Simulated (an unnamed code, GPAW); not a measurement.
# SnSeS (model structure): second-harmonic generation and kin

Aim: the second-order susceptibility of SnSeS (model structure), which has no centre of inversion. The structure is a model built here, which may or may not match a known phase. The cell is first relaxed with the unnamed code.

Program: GPAW 26.7.0. Level of theory: DFT, RPBE, plane-wave PAW (GPAW data sets), scalar-relativistic, independent-particle second-harmonic generation. Results are calculated unless marked as measured.

Most raw output is cut from this account.

## 1. The starting structure

The cell holds 3 atoms: 1 Sn, 1 Se and 1 S. Its edges and angles: a = 3.317 Å, b = 3.317 Å, c = 29.354 Å, α = 90.0°, β = 90.0°, γ = 120.0°. All Ti replaced by Sn in a single layer of TiSeS. Vacuum lies along c. The height across the vacuum is the one that the program set for its solve, not the one typed.

Structure file:

```cif
data_structure
_symmetry_space_group_name_H-M 'P 1'
_symmetry_Int_Tables_number 1
_cell_length_a 3.3170
_cell_length_b 3.3170
_cell_length_c 29.3539
_cell_angle_alpha 90.000
_cell_angle_beta 90.000
_cell_angle_gamma 120.000
_cell_volume 279.70
loop_
_atom_site_label
_atom_site_type_symbol
_atom_site_fract_x
_atom_site_fract_y
_atom_site_fract_z
_atom_site_occupancy
Sn1 Sn 0.00000 0.00000 0.31807 1
Se2 Se 0.66667 0.33333 0.36958 1
S3 S 0.33333 0.66667 0.27498 1
```

## 2. Relaxation

The structure was built or cut out here, so it is relaxed before any spectrum is computed.

This step: DFT, RPBE, plane-wave PAW, default files, scalar-relativistic, relaxation (unnamed code).

Contents of input.yaml:

```yaml
crystal:
  lattice:
    - [3.3170257316, 2.9e-09, 0.0]
    - [-1.6585128683, 2.8726285471, 0.0]
    - [0.0, 0.0, 18.92030911]
  atoms:
    - { symbol: Sn, position: [0.0, 0.0, 0.49346447] }
    - { symbol: Se, position: [0.6666666667, 0.3333333333, 0.57338539] }
    - { symbol: S, position: [0.3333333333, 0.6666666667, 0.42661461] }
  periodic: [true, true, false]
kpoints:
  mp_grid: { grid: [8, 8, 1] }
scf:
  occupations: { method: fermi_dirac, width: 0.05 }
hamiltonian:
  xc: rpbe
output:
  forces: true
  stress: true
relax:
  f_tol: 0.02
  max_steps: 50
  cell: {}
```

Command:

```
$ dft run input.yaml --threads 1 --pin off --max-ram 4096MiB --backend cpu --events-out ev --progress --plain --runs-dir out
```

Wall time 52 s (1 thread of Arm Neoverse V2, shared host); peak memory 0.49 GiB.

With the open boundary the program solves in a cell lengthened to 29.4 Å along the normal; volumes below are of that cell.

The steps of the relaxation:

```tsv
step	energy less that of the first step (eV)	largest force component (eV/Å)	volume (Å³)
1	0.0000	6.6074	279.70
2	-1.9690	1.9993	290.95
3	-2.7992	0.8727	319.98
4	-3.1583	0.2371	349.78
5	-3.2130	0.0523	365.88
6	-3.2151	0.0332	370.15
7	-3.2152	0.0057	370.24
8*	-3.2296	0.0119	370.24
9	-3.2299	0.0014	371.84
10*	-3.2300	0.0013	371.84
```

Relaxation steps marked * repeat the geometry before them on a plane-wave basis chosen anew for their cell, so energy and pressure can jump there.

Forces are held to the 6 operations that the run works with; a distortion that breaks them can't arise in this run.

```tsv
cell as run	before	after	change
a (Å)	3.317	3.825	+15.3 %
b (Å)	3.317	3.825	+15.3 %
```

The atoms that moved most (Å, along periodic axes as changes of fractional coordinates times the final cell, across vacuum about the mean position):

```tsv
atom	dx	dy	dz	length
S3	0.000	0.000	-0.165	0.165
Se2	0.000	0.000	0.136	0.136
Sn1	0.000	0.000	0.030	0.030
```

The relaxed structure:

```
Sn Se S
1.0
     3.82452    0.00000    0.00000
    -1.91226    3.31213    0.00000
     0.00000    0.00000   29.35390
Sn Se S
1 1 1
Direct
  0.00000 0.00000 0.31908
  0.66667 0.33333 0.37420
  0.33333 0.66667 0.26934
```

The relaxation ends with a largest force component of 0.0013 eV/Å.

## 3. Ground state

The self-consistent density comes first; it also tells whether there is a gap, which decides the occupations and the need for a Drude term.

This step: DFT, RPBE, plane-wave PAW (GPAW data sets), scalar-relativistic, ground state (GPAW 26.7.0).

The cell differs from the one that the last finished run ended in (c 29.354 → 18.920 Å).

Contents of gs.py:

```python
from ase import Atoms
from ase.dft.bandgap import bandgap
from gpaw import GPAW, PW, FermiDirac

atoms = Atoms(['Sn', 'Se', 'S'],
              cell=[[3.824521611697, 0.000000003295, 0.000000000000],
                    [-1.912260808703, 3.312132871405, 0.000000000000],
                    [0.000000000000, 0.000000000000, 18.920309110000]],
              scaled_positions=[[1.000000000000, 0.000000000000, 0.495827879800],
                                [0.666666666667, 0.333333333333, 0.581338697500],
                                [0.333333333333, 0.666666666667, 0.418661302500]],
              pbc=[True, True, False])
atoms.calc = GPAW(mode=PW(500), xc='RPBE', kpts={'size': (7, 7, 1), 'gamma': True},
                  occupations=FermiDirac(0.05), maxiter=150, txt='gs.txt')
print('energy (eV)', atoms.get_potential_energy())
print('Fermi level (eV)', atoms.calc.get_fermi_level())
print('valence electrons', atoms.calc.get_number_of_electrons())
print('gap (eV)', bandgap(atoms.calc, output=None)[0])
print('direct gap (eV)', bandgap(atoms.calc, direct=True, output=None)[0])
atoms.calc.write('gs.gpw')
```

Command:

```
$ OMP_NUM_THREADS=1 python gs.py
```

Read-outs, printed or worked out from the files:

- energy: -11.80 eV
- Fermi energy: -2.279 eV
- gap on the k-mesh: 1.142 eV
- direct gap on the mesh: 1.480 eV
- electrons: 26

There is a gap, 1.14 eV on this mesh (points off the mesh can give less).

## 4. Momentum matrix elements

First the matrix elements, on the mesh without point-group folding.

This step: DFT, RPBE, plane-wave PAW (GPAW data sets), scalar-relativistic, bands at fixed density, momentum matrix elements (GPAW 26.7.0).

Contents of nlo.py:

```python
from ase.dft.bandgap import bandgap
from gpaw import GPAW, FermiDirac
from gpaw.nlopt.matrixel import make_nlodata

calc = GPAW('gs.gpw').fixed_density(kpts={'size': (18, 18, 1), 'gamma': True}, nbands=32, convergence={'bands': 26},
                                    occupations=FermiDirac(0.001), symmetry={'point_group': False, 'time_reversal': True}, txt='nlo.txt')
print('gap (eV)', bandgap(calc, output=None)[0])
print('direct gap (eV)', bandgap(calc, direct=True, output=None)[0])
print('top band over the Fermi level (eV)', min(calc.get_eigenvalues(kpt=k)[25] for k in range(len(calc.get_ibz_k_points()))) - calc.get_fermi_level())
calc.write('nlo.gpw', mode='all')
make_nlodata('nlo.gpw', ni=1, nf=26).write('mml.npz')
```

Command:

```
$ OMP_NUM_THREADS=1 python nlo.py
```

Read-outs, printed or worked out from the files:

* direct gap on the mesh: 1.410 eV

## 5. Second-harmonic generation

χ(2) couples two photons to one and vanishes in a crystal with a centre of inversion.

This step: DFT, RPBE, plane-wave PAW (GPAW data sets), scalar-relativistic, independent-particle second-harmonic generation (GPAW 26.7.0).

Contents of shg.py:

```python
import numpy as np
from gpaw.mpi import world
from gpaw.nlopt.basic import NLOData
from gpaw.nlopt.shg import get_shg

nlodata = NLOData.load('mml.npz', comm=world)
w = np.linspace(0.05, 6, 121)
for pol in ['xxy', 'xxz', 'zxx', 'zzz']:
    x = get_shg(nlodata, freqs=w, eta=0.05, pol=pol, eshift=0.5, gauge='lg', out_name=f'shg_{pol}.npy')
    np.savetxt(f'shg_{pol}.txt', np.c_[w, x[1].real * 1e12, x[1].imag * 1e12], fmt='%.5g', header='eV, Re and Im chi(2) in pm/V')
```

Command:

```
$ OMP_NUM_THREADS=1 python shg.py
```

Numbers from this step:

- largest chi(2) component at low energy: 22.45 nm pm/V
- largest chi(2) at a resonance: 871.7 nm pm/V

|χ(2)(−2ω;ω,ω)| against pump photon energy; values in nm pm/V:

```tsv
pump photon energy (eV)	xxy	xxz	zxx	zzz
0.25	19.9	15.0	23.6	1.33
0.50	28.2	20.3	27.8	1.49
0.75	60.7	37.4	38.4	1.85
1.00	244	103	77.1	2.87
1.25	311	94.4	142	1.68
1.50	273	87.0	133	5.96
1.75	139	16.2	170	7.10
2.00	295	217	346	11.1
2.25	391	265	241	3.27
2.50	555	218	263	8.21
2.75	152	77.0	202	37.5
3.00	134	48.2	220	63.2
3.25	172	170	389	72.9
3.50	164	82.3	334	90.5
3.75	36.0	39.5	92.4	95.2
4.00	92.1	16.1	291	37.0
4.25	96.7	118	183	37.7
4.50	87.4	59.0	45.0	116
4.75	76.6	159	96.0	93.2
5.00	35.5	22.8	54.5	121
5.25	44.6	37.6	99.6	36.1
5.50	12.2	29.3	100	92.4
5.75	19.8	8.54	15.5	32.4
6.00	3.88	8.32	27.8	11.9
```

## 6. Shift current

The shift current is the intrinsic part of the bulk photovoltaic effect.

This step: DFT, RPBE, plane-wave PAW (GPAW data sets), scalar-relativistic, independent-particle shift current (GPAW 26.7.0).

Contents of shift.py:

```python
import numpy as np
from ase.units import Ha
from gpaw.mpi import world
from gpaw.nlopt.basic import NLOData
from gpaw.nlopt.shift import get_shift

nlodata = NLOData.load('mml.npz', comm=world)
w = np.linspace(0.0, 8, 121)
for pol in ['xxy', 'xxz', 'zxx', 'zzz']:
    x = get_shift(nlodata, freqs=w, eta=0.1, pol=pol, eshift=0.5 / Ha, Etol=0.01, out_name=f'shift_{pol}.npy')
    np.savetxt(f'shift_{pol}.txt', np.c_[w, x[1].real * 1e6], fmt='%.5g', header='eV, sigma in uA/V^2')
```

Command:

```
$ OMP_NUM_THREADS=1 python shift.py
```

Read-outs, printed or worked out from the files:

| Item | Value |
| --- | --- |
| largest shift conductivity in size | 25.07 nm uA/V² |

Table of shift-current conductivity by photon energy; values in nm uA/V²:

```tsv
photon energy (eV)	xxy	xxz	zxx	zzz
0.0	0	0	0	0
0.5	0.0896	-0.0115	-0.0124	-0.00201
1.0	0.248	-0.0283	-0.0365	-0.00451
1.5	0.808	-0.0831	-0.135	-0.00881
2.0	8.85	-1.04	-1.69	-0.0238
2.5	12.9	-0.203	-2.60	-0.116
3.0	6.88	2.40	0.547	-0.256
3.5	17.7	-1.26	1.22	-0.577
4.0	3.25	5.00	5.47	-0.232
4.5	-4.78	-0.358	-1.20	0.165
5.0	-3.12	-7.09	-3.64	0.209
5.5	-4.46	-22.7	-3.35	0.503
6.0	-0.999	-18.1	-0.958	-0.593
6.5	-5.75	-17.0	-0.887	-2.46
7.0	-10.6	7.65	-0.331	-0.979
7.5	-1.72	-0.890	-0.291	-1.40
8.0	-2.84	-0.688	-0.836	1.32
```

## 7. Broadening in the shift current, 0.2 eV

The broadening is typed; it stands in for lifetimes and for the finite mesh, and it sets peak heights.

Contents of shift.py:

```python
import numpy as np
from ase.units import Ha
from gpaw.mpi import world
from gpaw.nlopt.basic import NLOData
from gpaw.nlopt.shift import get_shift

nlodata = NLOData.load('mml.npz', comm=world)
w = np.linspace(0.0, 8, 121)
for pol in ['xxy', 'xxz']:
    x = get_shift(nlodata, freqs=w, eta=0.2, pol=pol, eshift=0.5 / Ha, Etol=0.01, out_name=f'shift_{pol}.npy')
    np.savetxt(f'shift_{pol}.txt', np.c_[w, x[1].real * 1e6], fmt='%.5g', header='eV, sigma in uA/V^2')
```

Command:

```
$ OMP_NUM_THREADS=1 python shift.py
```

Numbers from this step:

* largest shift conductivity in size: 19.93 nm uA/V²

Shift-current conductivity against photon energy; values in nm uA/V²:

```tsv
photon energy (eV)	xxy	xxz
0.0	0	0
0.2	0.0653	-0.00878
0.4	0.137	-0.0180
0.6	0.221	-0.0282
0.8	0.331	-0.0402
1.0	0.484	-0.0557
1.2	0.723	-0.0785
1.4	1.14	-0.118
1.6	2.01	-0.205
1.8	4.24	-0.442
2.0	8.29	-0.840
2.2	11.7	-0.866
2.4	11.4	-0.391
2.6	8.35	0.114
2.8	4.22	0.582
3.0	6.94	1.45
3.2	12.0	1.40
3.4	15.2	0.314
3.6	13.4	0.0369
3.8	9.77	2.74
4.0	4.98	3.10
4.2	1.69	0.848
4.4	-4.26	-0.424
4.6	-4.19	-2.15
4.8	-6.14	-4.97
5.0	-3.09	-7.42
5.2	-3.24	-10.8
5.4	-4.27	-16.0
5.6	-2.93	-19.9
5.8	-1.14	-18.7
6.0	-1.24	-16.1
6.2	-2.09	-13.4
6.4	-4.09	-15.2
6.6	-6.04	-10.9
6.8	-7.98	-3.20
7.0	-8.19	2.34
7.2	-5.67	1.38
7.4	-3.45	-0.116
7.6	-3.34	-2.36
7.8	-3.15	-2.02
8.0	-2.70	-1.01
```

## 8. Results

```
largest chi(2) component at low energy (second-harmonic generation, zxx, scissors 0.5 eV)     : 22.4 nm pm/V
largest shift conductivity in size (shift current, scissors 0.5 eV)                           : 25.1 nm uA/V²
largest shift conductivity in size (broadening in the shift current, 0.2 eV, scissors 0.5 eV) : 19.9 nm uA/V²
```

The largest component at low energy is 22.4 nm pm/V with a scissors shift of 0.5 eV; the highest resonance of the components run reaches 872 nm pm/V on the program's fine grid, a height that hangs on mesh and broadening. Heights and fine structure depend on the k-mesh and the broadening typed. These are independent-particle sums without local fields or excitons; the scissors shift is typed, and χ(2) falls as the gap grows. The scripts print values over the cell's volume; the tables give them times the cell height, 1.89 nm. Far below the gap xxz and zxx should agree (Kleinman symmetry); they don't here, so these values are doubtful.

[Machine, clock and banner lines and Python warnings are left out of the logs.]

[Logs are printed without paths, hosts, clocks, repeated set-up lines and the standing remarks that a program may print on its own settings, such as how far it seeks lower states.]

[Hosts, paths, dates, database ids (printed as entryN), source tags and the programs' standing remarks are cut or masked in the printed files.]
